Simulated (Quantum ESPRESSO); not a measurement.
## Fixed-spin-moment curve of MnAs

How stiff is the total moment of MnAs, and does E(M) have further minima?

Calculated with Quantum ESPRESSO 7.5; PBEsol; plane waves with GBRV 1.5 PBEsol potentials, no spin-orbit coupling.

The database entry behind the starting cell differs from later determinations by our own check (0.1 to 0.3 % short, probably kX units), so it need not match the best structure at ambient conditions.

## Step 1: The structure

The structure is hexagonal, space group P6_3/mmc (No. 194). Conventional cell: a = 3.710 Å, b = 3.710 Å, c = 5.691 Å, α = 90.00°, β = 90.00°, γ = 120.00°. Nearest to Mn lie 6 As at 2.57 Å and 2 Mn at 2.85 Å. Nearest to As lie 6 Mn at 2.57 Å. Farther neighbours are not listed.

The cell comes from the Crystallography Open Database.

## Step 2: No moment imposed

Input file pw.in:

```
&CONTROL
  calculation = 'scf'
  prefix = 'pwscf'
  outdir = './tmp'
  pseudo_dir = './pseudo'
  disk_io = 'nowf'
  tprnfor = .true.
  tstress = .true.
/
&SYSTEM
  ibrav = 0
  celldm(1) = 8
  nat = 4
  ntyp = 2
  ecutwfc = 40
  ecutrho = 280
  nbnd = 32
  occupations = 'smearing'
  smearing = 'fd'
  degauss = 0.00367493
  nspin = 2
  starting_magnetization(1) = 0.2333
  starting_magnetization(2) = 0
/
&ELECTRONS
  conv_thr = 8d-09
  electron_maxstep = 150
  mixing_beta = 0.3
/
ATOMIC_SPECIES
Mn     54.9380 mn_pbesol_v1.5.uspp.F.UPF
As     74.9216 as_pbesol_v1.uspp.F.UPF
CELL_PARAMETERS alat
   0.8763604902952    0.0000000000000    0.0000000000000
  -0.4381802451476    0.7589504474591    0.0000000000000
   0.0000000000000    0.0000000000000    1.3443039219057
ATOMIC_POSITIONS crystal
Mn      0.0000000000    0.0000000000    0.0000000000
Mn      0.0000000000    0.0000000000    0.5000000000
As      0.3333333333    0.6666666667    0.2500000000
As      0.6666666667    0.3333333333    0.7500000000
K_POINTS automatic
8 8 8 0 0 0
```

Launch:

```
> OMP_NUM_THREADS=1 mpirun -n 2 pw.x -nk 2 -in pw.in > pw.out
```

The log of the run:

```text
Program PWSCF v.7.5 starts

     Message from routine setup:
     using ibrav=0 with symmetry is DISCOURAGED, use correct ibrav instead

     K-points division:     npool     =       2
     Subspace diagonalization in iterative solution of the eigenvalue problem:

     G-vector sticks info
     --------------------
     sticks:   dense  smooth     PW     G-vecs:    dense   smooth      PW
     Sum         955     547    163                36183    15685    2621

     Using Slab Decomposition

     bravais-lattice index     =            0
     lattice parameter (alat)  =       8.0000  a.u.
     unit-cell volume          =     457.7872 (a.u.)^3
     number of atoms/cell      =            4
     number of atomic types    =            2
     number of electrons       =        40.00
     number of Kohn-Sham states=           32
     kinetic-energy cutoff     =      40.0000  Ry
     charge density cutoff     =     280.0000  Ry
     scf convergence threshold =      8.0E-09
     mixing beta               =       0.3000
     number of iterations used =            8  plain     mixing
     Exchange-correlation= SLA  PW   PSX  PSC
                           (   1   4  10   8   0   0   0)

     celldm(1)=   8.000000  celldm(2)=   0.000000  celldm(3)=   0.000000
     celldm(4)=   0.000000  celldm(5)=   0.000000  celldm(6)=   0.000000

     crystal axes: (cart. coord. in units of alat)
               a(1) = (   0.876360   0.000000   0.000000 )
               a(2) = (  -0.438180   0.758950   0.000000 )
               a(3) = (   0.000000   0.000000   1.344304 )

     reciprocal axes: (cart. coord. in units 2 pi/alat)
               b(1) = (  1.141083  0.658805 -0.000000 )
               b(2) = (  0.000000  1.317609  0.000000 )
               b(3) = (  0.000000 -0.000000  0.743879 )

     PseudoPot. # 1 for Mn read from file:
     mn_pbesol_v1.5.uspp.F.UPF
     Pseudo is Ultrasoft + core correction, Zval = 15.0
     Generated by new atomic code, or converted to UPF format
     Using radial grid of  859 points,  6 beta functions with:
                l(1) =   0
                l(2) =   0
                l(3) =   1
                l(4) =   1
                l(5) =   2
                l(6) =   2
     Q(r) pseudized with  8 coefficients,  rinner =    0.950   0.950   0.950
                                                       0.950   0.950

     PseudoPot. # 2 for As read from file:
     as_pbesol_v1.uspp.F.UPF
     Pseudo is Ultrasoft + core correction, Zval =  5.0
     Generated by new atomic code, or converted to UPF format
     Using radial grid of  875 points,  6 beta functions with:
                l(1) =   0
                l(2) =   0
                l(3) =   1
                l(4) =   1
                l(5) =   2
                l(6) =   2
     Q(r) pseudized with  8 coefficients,  rinner =    1.300   1.300   1.300
                                                       1.300   1.300

     atomic species   valence    mass     pseudopotential
     Mn               15.00    54.93800     Mn( 1.00)
     As                5.00    74.92160     As( 1.00)

     Starting magnetic structure
     atomic species   magnetization
     Mn              0.233
     As              0.000

     24 Sym. Ops., with inversion, found (12 have fractional translation)

   Cartesian axes

     site n.     atom                  positions (alat units)
         1        Mn     tau(   1) = (   0.0000000   0.0000000   0.0000000  )
         2        Mn     tau(   2) = (   0.0000000   0.0000000   0.6721520  )
         3        As     tau(   3) = (  -0.0000000   0.5059670   0.3360760  )
         4        As     tau(   4) = (   0.4381802   0.2529835   1.0082279  )

     number of k points=    50  Fermi-Dirac smearing, width (Ry)=  0.0037
                       cart. coord. in units 2pi/alat
        k(    1) = (   0.0000000   0.0000000   0.0000000), wk =   0.0019531
        k(    2) = (   0.0000000   0.0000000   0.0929849), wk =   0.0039062
        k(    3) = (   0.0000000   0.0000000   0.1859699), wk =   0.0039062
        k(    4) = (   0.0000000   0.0000000   0.2789548), wk =   0.0039062
        k(    5) = (   0.0000000   0.0000000  -0.3719397), wk =   0.0019531
        [... 45 further k-points ...]

     Dense  grid:    36183 G-vectors     FFT dimensions: (  40,  40,  60)

     Smooth grid:    15685 G-vectors     FFT dimensions: (  30,  30,  48)

     Check: negative core charge=   -0.000025
     Generating pointlists ...
     new r_m :   0.2506 (alat units)  2.0045 (a.u.) for type    1
     new r_m :   0.2506 (alat units)  2.0045 (a.u.) for type    2

     Initial potential from superposition of free atoms

     starting charge      38.9994, renormalised to      40.0000
     Starting wfcs are   34 randomized atomic wfcs

     Self-consistent Calculation

     iteration #  1     ecut=    40.00 Ry     beta= 0.30
     Davidson diagonalization with overlap
     ethr =  1.00E-02,  avg # of iterations =  4.2

     total energy              =    -501.33456202 Ry
     estimated scf accuracy    <       2.80008476 Ry

     total magnetization       =     5.94 Bohr mag/cell
     absolute magnetization    =     6.17 Bohr mag/cell

     iteration #  2     ecut=    40.00 Ry     beta= 0.30
     Davidson diagonalization with overlap
     ethr =  7.00E-03,  avg # of iterations =  2.1

     total energy              =    -501.84873484 Ry
     estimated scf accuracy    <       2.28700077 Ry

     total magnetization       =     4.99 Bohr mag/cell
     absolute magnetization    =     5.66 Bohr mag/cell

     iteration #  3     ecut=    40.00 Ry     beta= 0.30
     Davidson diagonalization with overlap
     ethr =  5.72E-03,  avg # of iterations =  1.2

     total energy              =    -502.15834661 Ry
     estimated scf accuracy    <       0.04249632 Ry

     total magnetization       =     6.13 Bohr mag/cell
     absolute magnetization    =     6.69 Bohr mag/cell

     [... further iterations left out ...]

     iteration #  9     ecut=    40.00 Ry     beta= 0.30
     Davidson diagonalization with overlap
     ethr =  7.16E-08,  avg # of iterations =  1.5

     total energy              =    -502.17015296 Ry
     estimated scf accuracy    <       0.00000811 Ry

     total magnetization       =     6.22 Bohr mag/cell
     absolute magnetization    =     6.97 Bohr mag/cell

     iteration # 10     ecut=    40.00 Ry     beta= 0.30
     Davidson diagonalization with overlap
     ethr =  2.03E-08,  avg # of iterations =  3.5

     total energy              =    -502.17015644 Ry
     estimated scf accuracy    <       0.00000101 Ry

     total magnetization       =     6.23 Bohr mag/cell
     absolute magnetization    =     6.99 Bohr mag/cell

     iteration # 11     ecut=    40.00 Ry     beta= 0.30
     Davidson diagonalization with overlap
     ethr =  2.53E-09,  avg # of iterations =  4.7

     total energy              =    -502.17015734 Ry
     estimated scf accuracy    <       0.00000009 Ry

     total magnetization       =     6.23 Bohr mag/cell
     absolute magnetization    =     6.99 Bohr mag/cell

     iteration # 12     ecut=    40.00 Ry     beta= 0.30
     Davidson diagonalization with overlap
     ethr =  2.22E-10,  avg # of iterations =  3.5

     Magnetic moment per site  (integrated on atomic sphere of radius R)
     atom   1 (R=0.251)  charge= 13.3567  magn=  3.1360
     atom   2 (R=0.251)  charge= 13.3567  magn=  3.1360
     atom   3 (R=0.251)  charge=  2.9901  magn= -0.1262
     atom   4 (R=0.251)  charge=  2.9901  magn= -0.1262

     End of self-consistent calculation

     Number of k-points >= 100: set verbosity='high' to print the bands.

     the Fermi energy is    11.1095 ev

!    total energy              =    -502.17015738 Ry
     estimated scf accuracy    <          7.7E-09 Ry
     smearing contrib. (-TS)   =      -0.00171114 Ry
     internal energy E=F+TS    =    -502.16844625 Ry

     The total energy is F=E-TS. E is the sum of the following terms:
     one-electron contribution =    -273.74813579 Ry
     hartree contribution      =     152.39961576 Ry
     xc contribution           =    -115.33456420 Ry
     ewald contribution        =    -265.48536201 Ry

     total magnetization       =     6.23 Bohr mag/cell
     absolute magnetization    =     6.99 Bohr mag/cell

     convergence has been achieved in  12 iterations

     Forces acting on atoms (cartesian axes, Ry/au):

     atom    1 type  1   force =    -0.00000000    0.00000000    0.00000000
     atom    2 type  1   force =     0.00000000    0.00000000    0.00000000
     atom    3 type  2   force =    -0.00000000    0.00000000    0.00000000
     atom    4 type  2   force =     0.00000000   -0.00000000    0.00000000

     Total force =     0.000000     Total SCF correction =     0.000000

     Computing stress (Cartesian axis) and pressure

          total   stress  (Ry/bohr**3)                   (kbar)     P=      -80.69
  -0.00048569   0.00000000   0.00000000          -71.45        0.00        0.00
   0.00000000  -0.00048569   0.00000000            0.00      -71.45        0.00
   0.00000000   0.00000000  -0.00067418            0.00        0.00      -99.18

=------------------------------------------------------------------------------=
   JOB DONE.
=------------------------------------------------------------------------------=
```

Run time: 33 s. Hardware: 2 MPI ranks of AMD EPYC 9R45, shared host; peak memory 0.33 GiB; 65 s of CPU time.

Spin moment in the atom's sphere by atom:

```csv
atom,spin moment in the atom's sphere (μB)
Mn1,3.14
Mn2,3.14
As3,-0.13
As4,-0.13
```

This step gave:

- smearing term TS: 0.02328 eV
- pressure: -8.069 GPa
- magnetization: 6.233 μB
- absolute magnetization: 6.989 μB
- final state: ferromagnetic

## Step 3: Moment fixed at 0 μB

The two spin channels are filled to separate Fermi energies, so that the total moment meets the target. Half of the up one less the down one is the slope dE/dM.

Changes to pw.in since step 2:

```diff
@@ -16,3 +16,3 @@
   ecutrho = 280
-  nbnd = 32
+  nbnd = 33
   occupations = 'smearing'
@@ -21,4 +21,5 @@
   nspin = 2
-  starting_magnetization(1) = 0.2333
+  starting_magnetization(1) = 0.0117
   starting_magnetization(2) = 0
+  tot_magnetization = 0
 /
```

The log of the run:

```text
     [... lines left out ...]
Program PWSCF v.7.5 starts
     [... lines left out ...]
     number of atoms/cell      =            4
     [... lines left out ...]
     number of electrons       =        40.00 (up:  20.00, down:  20.00)
     number of Kohn-Sham states=           33
     kinetic-energy cutoff     =      40.0000  Ry
     charge density cutoff     =     280.0000  Ry
     scf convergence threshold =      8.0E-09
     [... lines left out ...]
     24 Sym. Ops., with inversion, found (12 have fractional translation)
     [... lines left out ...]
     number of k points=    50  Fermi-Dirac smearing, width (Ry)=  0.0037
     [... lines left out ...]
     iteration # 13     ecut=    40.00 Ry     beta= 0.30
     [... lines left out ...]
     Magnetic moment per site  (integrated on atomic sphere of radius R)
     atom   1 (R=0.251)  charge= 13.4016  magn=  0.0001
     atom   2 (R=0.251)  charge= 13.4016  magn=  0.0001
     atom   3 (R=0.251)  charge=  2.9238  magn= -0.0001
     atom   4 (R=0.251)  charge=  2.9238  magn= -0.0001
     [... lines left out ...]
     the spin up/dw Fermi energies are    10.6068   10.6067 ev
!    total energy              =    -502.05489785 Ry
     estimated scf accuracy    <          4.3E-09 Ry
     smearing contrib. (-TS)   =      -0.00669114 Ry
     [... lines left out ...]
     total magnetization       =     0.00 Bohr mag/cell
     absolute magnetization    =     0.00 Bohr mag/cell
     convergence has been achieved in  13 iterations
     [... lines left out ...]
     Total force =     0.000000     Total SCF correction =     0.000000
     [... lines left out ...]
          total   stress  (Ry/bohr**3)                   (kbar)     P=     -239.15
     [... lines left out ...]
```

Elapsed: 36 s, on 2 MPI ranks; peak memory 0.37 GiB; 71 s of CPU time.

Numbers from this step:

| Quantity | Value |
| --- | --- |
| magnetization | 0 μB |
| absolute magnetization | 0 μB |
| half the difference of the two Fermi energies | 0.1 meV |
| largest moment | 0 μB |

## Step 4: Moment fixed at 1.402 μB

Changes to pw.in since step 3:

```diff
@@ -21,5 +21,5 @@
   nspin = 2
-  starting_magnetization(1) = 0.0117
+  starting_magnetization(1) = 0.0467
   starting_magnetization(2) = 0
-  tot_magnetization = 0
+  tot_magnetization = 1.402
 /
```

The log of the run:

```text
     [... lines left out ...]
Program PWSCF v.7.5 starts
     [... lines left out ...]
     number of atoms/cell      =            4
     [... lines left out ...]
     number of electrons       =        40.00 (up:  20.70, down:  19.30)
     number of Kohn-Sham states=           33
     kinetic-energy cutoff     =      40.0000  Ry
     charge density cutoff     =     280.0000  Ry
     scf convergence threshold =      8.0E-09
     [... lines left out ...]
     24 Sym. Ops., with inversion, found (12 have fractional translation)
     [... lines left out ...]
     number of k points=    50  Fermi-Dirac smearing, width (Ry)=  0.0037
     [... lines left out ...]
     iteration # 14     ecut=    40.00 Ry     beta= 0.30
     [... lines left out ...]
     Magnetic moment per site  (integrated on atomic sphere of radius R)
     atom   1 (R=0.251)  charge= 13.4005  magn=  0.8055
     atom   2 (R=0.251)  charge= 13.4005  magn=  0.8055
     atom   3 (R=0.251)  charge=  2.9273  magn= -0.0794
     atom   4 (R=0.251)  charge=  2.9273  magn= -0.0794
     [... lines left out ...]
     the spin up/dw Fermi energies are    10.4012   10.9111 ev
!    total energy              =    -502.06901358 Ry
     estimated scf accuracy    <          5.7E-09 Ry
     smearing contrib. (-TS)   =      -0.00542983 Ry
     [... lines left out ...]
     total magnetization       =     1.40 Bohr mag/cell
     absolute magnetization    =     1.94 Bohr mag/cell
     convergence has been achieved in  14 iterations
     [... lines left out ...]
     Total force =     0.000000     Total SCF correction =     0.000000
     [... lines left out ...]
          total   stress  (Ry/bohr**3)                   (kbar)     P=     -231.11
     [... lines left out ...]
```

Wall time 37 s (2 MPI ranks); peak memory 0.36 GiB; 74 s of CPU time.

Spin moment in the atom's sphere by atom:

```csv
atom,spin moment in the atom's sphere (μB)
Mn1,0.805
Mn2,0.805
As3,-0.079
As4,-0.079
```

Numbers from this step:

```yaml
magnetization: 1.402 μB
absolute_magnetization: 1.938 μB
half_the_difference_of_the_two_fermi_energies: -254.9 meV
```

## Step 5: Moment fixed at 2.805 μB

Changes to pw.in since step 4:

```diff
@@ -16,3 +16,3 @@
   ecutrho = 280
-  nbnd = 33
+  nbnd = 34
   occupations = 'smearing'
@@ -21,5 +21,5 @@
   nspin = 2
-  starting_magnetization(1) = 0.0467
+  starting_magnetization(1) = 0.0935
   starting_magnetization(2) = 0
-  tot_magnetization = 1.402
+  tot_magnetization = 2.805
 /
```

The log of the run:

```text
     [... lines left out ...]
Program PWSCF v.7.5 starts
     [... lines left out ...]
     number of atoms/cell      =            4
     [... lines left out ...]
     number of electrons       =        40.00 (up:  21.40, down:  18.60)
     number of Kohn-Sham states=           34
     kinetic-energy cutoff     =      40.0000  Ry
     charge density cutoff     =     280.0000  Ry
     scf convergence threshold =      8.0E-09
     [... lines left out ...]
     24 Sym. Ops., with inversion, found (12 have fractional translation)
     [... lines left out ...]
     number of k points=    50  Fermi-Dirac smearing, width (Ry)=  0.0037
     [... lines left out ...]
     iteration # 13     ecut=    40.00 Ry     beta= 0.30
     [... lines left out ...]
     Magnetic moment per site  (integrated on atomic sphere of radius R)
     atom   1 (R=0.251)  charge= 13.3957  magn=  1.5664
     atom   2 (R=0.251)  charge= 13.3957  magn=  1.5664
     atom   3 (R=0.251)  charge=  2.9358  magn= -0.1365
     atom   4 (R=0.251)  charge=  2.9358  magn= -0.1365
     [... lines left out ...]
     the spin up/dw Fermi energies are    10.4276   11.1498 ev
!    total energy              =    -502.10204277 Ry
     estimated scf accuracy    <          4.8E-09 Ry
     smearing contrib. (-TS)   =      -0.00389240 Ry
     [... lines left out ...]
     total magnetization       =     2.80 Bohr mag/cell
     absolute magnetization    =     3.70 Bohr mag/cell
     convergence has been achieved in  13 iterations
     [... lines left out ...]
     Total force =     0.000000     Total SCF correction =     0.000000
     [... lines left out ...]
          total   stress  (Ry/bohr**3)                   (kbar)     P=     -209.82
     [... lines left out ...]
```

It took 35 s on 2 MPI ranks; peak memory 0.3 GiB; 69 s of CPU time.

Read from the output:

```
magnetization                                 : 2.805 μB
absolute magnetization                        : 3.704 μB
half the difference of the two Fermi energies : -361.1 meV
largest moment                                : 1.566 μB
```

## Step 6: All moments

The runs not shown differ in the target, the start and the number of states alone. The point at 6.23 μB is the free run, entered with slope zero.

The energy over the lowest by total spin moment:

```csv
total spin moment (μB a cell),energy over the lowest (meV a cell)
0.00,1568
1.40,1376
2.81,927
4.21,428
5.61,52.8
6.23,0
7.01,82.7
8.41,916
```

The dE/dM by total spin moment:

```csv
total spin moment (μB a cell),dE/dM (meV/μB)
0.00,0.0751
1.40,-255
2.81,-361
4.21,-333
5.61,-166
6.23,0
7.01,234
8.41,1054
```

The largest site moment by total spin moment:

```csv
total spin moment (μB a cell),largest site moment (μB)
0.00,9.2e-5
1.40,0.806
2.81,1.57
4.21,2.27
5.61,2.89
6.23,3.14
7.01,3.40
8.41,3.78
```

## Step 7: Results

```yaml
moment_of_the_free_run: 6.23 μB a cell
energy_at_zero_total_moment: 1568 meV a cell over the lowest
delta_e_delta_m2_from_the_lowest_point_to_7p01_and_to_5p61_mu_b: 136 and 136 meV/μB²
```

At zero total moment the site moments vanish, so the 1568 meV a cell is the energy of forming them. The points show one minimum alone. All runs start parallel; opposed orders may lie lower.

[Logs and program files are shortened in this print: banners, set-up blocks, solver, clock and traceback lines can be left out without a mark of their own.]

[Logs are printed without paths, hosts, clocks, repeated set-up lines and the standing remarks that a program may print on its own settings, such as how far it seeks lower states.]

[Hosts, paths, dates, database ids (printed as entryN), source tags and the programs' standing remarks are cut or masked in the printed files.]

[Where a cell is said to come from a database of computed structures, the database is the Materials Project.]
